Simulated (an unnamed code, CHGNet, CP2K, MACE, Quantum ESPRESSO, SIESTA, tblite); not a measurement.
# Bulk modulus of ZnTeH4N2 (P2_1) (96 atoms) across programs

How stiff is ZnTeH4N2 (P2_1) (96 atoms) under an even change of volume, and do other programs and learned potentials give the same pressure and slope as plane waves?

The results are calculated values.

## 1. The cell

The cell holds 96 atoms (12 Zn, 12 Te, 48 H and 24 N), with edges of 12.67, 13.81 and 7.30 Å. Recipe: ZnTeH4N2, space group P2_1, structure from the Crystallography Open Database, 3 x 2 x 1 conventional cells; positions as listed; bonds to H set to neutron lengths (C-H 1.089, N-H 1.015, O-H 0.983, B-H 1.19 Å) where the listed ones are shorter. Then the atoms were relaxed with MACE MP-0b3 medium in the fixed cell.

Bonds by pair of elements; cutoffs follow the first minimum of g(r), held within bounds set by covalent radii, and pairs that aren't listed don't count as bonded:

```
pair A-B  cutoff (Å)  bonds  mean length (Å)  spread (Å)  shortest (Å)  B about A  A about B
     H-N        1.27     48             1.03       0.003          1.03          1          2
     N-N         1.6     12             1.46           0          1.46          1          1
    N-Zn        2.52     12             2.13           0          2.13        0.5          1
   Te-Zn        3.04     36             2.61       0.008          2.60          3          3
```

## 2. The reference input

Quantum ESPRESSO 7.5: Kohn-Sham DFT, PBE, SSSP efficiency 1.3.0 pseudopotentials, plane waves. Its input, pw.in, for the unchanged cell:

```
&control
  calculation = 'scf'
  pseudo_dir = './pseudo'
  outdir = './tmp'
  disk_io = 'none'
  tprnfor = .true.
  tstress = .true.
/
&system
  ibrav = 0
  nat = 96
  ntyp = 4
  ecutwfc = 60
  ecutrho = 480
  nosym = .true.
  occupations = 'smearing'
  smearing = 'fd'
  degauss = 0.003675
/
&electrons
  conv_thr = 4.8e-07
  electron_maxstep = 100
  mixing_beta = 0.2
  mixing_mode = 'local-TF'
  diagonalization = 'david'
/
ATOMIC_SPECIES
Zn 65.380 Zn.upf
Te 127.600 Te.upf
H 1.008 H.upf
N 14.007 N.upf
CELL_PARAMETERS angstrom
12.66660 0.00000 0.00000
0.00000 13.81140 0.00000
-1.13339 0.00000 7.21462
ATOMIC_POSITIONS crystal
Zn 0.25952 0.47504 0.57614
Zn 0.07382 0.22504 0.42386
Te 0.25687 0.16416 0.60050
Te 0.07646 0.41416 0.39950
[... 90 atom lines left out ...]
N 0.87950 0.95518 0.97315
N 0.78717 0.70518 0.02685
K_POINTS gamma
```

```console
$ OMP_NUM_THREADS=1 mpirun -np 4 pw.x -in pw.in > output.txt
```

Elapsed: 2.9 min, on 4 MPI ranks of Arm Neoverse V2, shared host; peak memory 3.6 GiB.

It converged with an r.m.s. force component of 0.14 eV/Å and a pressure of 0.97 GPa.

## 3. The levels

Every level solves the same cells as single points. CPU time is summed over a level's finished runs, on a host shared with the other runs, so it is rough; the force column is the median over cells of the r.m.s. difference of force components from the reference.

```
                   level                      basis or training data  k-points  runs finished  CPU time  peak memory (GiB)  force difference (meV/Å)
                 QE, PBE     plane waves, SSSP efficiency, 60/480 Ry         Γ         3 of 3    37 min                3.7                 reference
   CP2K double zeta, PBE        DZVP-UZH, GTH-PBE potentials, 800 Ry         Γ         3 of 3         -                  -                        80
         SIESTA DZP, PBE    DZP orbitals, shift 0.01 Ry, mesh 500 Ry         Γ         3 of 3         -                  -                       320
CP2K double zeta, PBEsol        DZVP-UZH, GTH-PBE potentials, 800 Ry         Γ         3 of 3         -                  -                       207
         tblite GFN1-xTB  tight binding with its own dispersion term         Γ         3 of 3         -                  -                       390
           CHGNet r2SCAN           trained on r2SCAN plane-wave data         -         3 of 3         -                  -                       115
      MACE MP-0b3 medium          trained on PBE(+U) plane-wave data         -         3 of 3         -                  -                       137
```

The reference's own r.m.s. force component runs from 142 to 240 meV/Å over these cells. MACE MP-0b3 medium relaxed the atoms, so in the cells that it relaxed its own forces are small, and its entry isn't an independent test there.

## 4. Pressure against volume

The cell is scaled evenly with fractional positions held. The unchanged volume is 13.147 Å³ an atom. Pressures in GPa:

```
                   level  -3 %      0   +3 %
                 QE, PBE  3.35   0.97  -1.08
   CP2K double zeta, PBE  4.07   1.61  -0.52
         SIESTA DZP, PBE  4.02   1.51  -0.66
CP2K double zeta, PBEsol  2.58   0.18  -1.88
         tblite GFN1-xTB  1.85  -0.43  -2.38
           CHGNet r2SCAN  1.56  -0.10  -1.86
      MACE MP-0b3 medium  2.66   0.82  -0.79
```

Energy less that of the unchanged cell at the same level, in meV an atom:

| level | -3 % | +3 % |
| --- | --- | --- |
| QE, PBE | 5.56 | -0.12 |
| CP2K double zeta, PBE | 6.91 | -1.18 |
| SIESTA DZP, PBE | 6.74 | -0.96 |
| CP2K double zeta, PBEsol | 3.33 | 2.17 |
| tblite GFN1-xTB | 1.67 | 3.52 |
| CHGNet r2SCAN | 1.68 | 2.37 |
| MACE MP-0b3 medium | 4.22 | 0.01 |

## 5. Moduli

From the three volumes nearest the unchanged one: B from the slope of pressure against ln V and from the curvature of the energy, the pressure that the slope of the energy implies, and the volume change at which the printed pressure crosses zero (a dash if it doesn't within the range).

```
                   level  B from pressures (GPa)  B from energies (GPa)  printed pressure (GPa)  pressure from energies (GPa)  zero pressure at (%)
                 QE, PBE                    73.7                   73.8                    0.97                          1.15                  +1.4
   CP2K double zeta, PBE                    76.5                   77.7                    1.61                          1.64                  +2.3
         SIESTA DZP, PBE                    78.0                   78.2                    1.51                          1.56                  +2.1
CP2K double zeta, PBEsol                    74.4                   74.4                    0.18                          0.24                  +0.3
         tblite GFN1-xTB                    70.4                   70.3                   -0.43                         -0.38                  -0.6
           CHGNet r2SCAN                    56.9                   54.9                   -0.10                         -0.14                  -0.2
      MACE MP-0b3 medium                    57.4                   57.3                    0.82                          0.86                  +1.5
```

As a check by hand on the reference: from -3 to +3 % the pressure falls by 4.42 GPa while ln V grows by 0.0600, a ratio of 73.7 GPa.

Gap between the highest filled and the lowest empty level on the runs' k-points, in eV:

| level | -3 % | 0 | +3 % |
| --- | --- | --- | --- |
| QE, PBE | 2.32 | 2.22 | 2.13 |
| CP2K double zeta, PBE | 2.27 | 2.17 | 2.07 |
| SIESTA DZP, PBE | 2.60 | 2.49 | 2.40 |
| CP2K double zeta, PBEsol | 2.13 | 2.03 | 1.94 |

## 6. Findings

The plane-wave reference (PBE) gives a bulk modulus of 73.7 GPa from its pressures, at a volume where its pressure is 0.97 GPa; that pressure crosses zero at +1.4 %. Other programs at PBE: CP2K double zeta, PBE 76.5 GPa (+4 %) and SIESTA DZP, PBE 78.0 GPa (+6 %); their pressures lie +0.54 to +0.64 GPa from the reference's. Other functionals: CP2K double zeta, PBEsol 74.4 GPa (+1 %); its pressure lies -0.78 GPa from the reference's.

Learned potentials: CHGNet r2SCAN 56.9 GPa (-23 %) and MACE MP-0b3 medium 57.4 GPa (-22 %); their pressures lie -1.07 to -0.15 GPa from the reference's. Tight binding: tblite GFN1-xTB 70.4 GPa (-4 %); its pressure lies -1.40 GPa from the reference's. Moduli from the energies run from 55 to 78 GPa, within 10 % of those from pressures. The reference's gap falls as the cell grows, from 2.32 eV at -3 % to 2.13 eV at +3 %.

Caveats: Atoms are held in fractional coordinates, so these moduli are upper bounds to relaxed ones. Three points at finite strain give rough moduli, at the given volume rather than at zero pressure. Pressures at a fixed plane-wave cutoff or in a small atom-centred basis hold some basis error. The reference samples only Γ, in a cell whose shortest periodic width is 7 Å. Spin–orbit coupling is left out, which matters for the levels of the heavy elements. The reference isn't exact: its cutoffs and mesh weren't converged further here. SIESTA's automatically made basis is far from complete, and its potentials were converted by us (checked for H, C, O, Si, Ge and Ca alone). The learned potentials mimic data converged in k, so the sampling error of the reference's coarse mesh counts against them here, while programs on the same mesh share it. Where levels are smeared, the DFT runs use Fermi–Dirac occupations at 580 K (0.05 eV), and energies are free energies.

[Logs are printed without paths, hosts, clocks, repeated set-up lines and the standing remarks that a program may print on its own settings, such as how far it seeks lower states.]

[Hosts, paths, dates, database ids (printed as entryN), source tags and the programs' standing remarks are cut or masked in the printed files.]
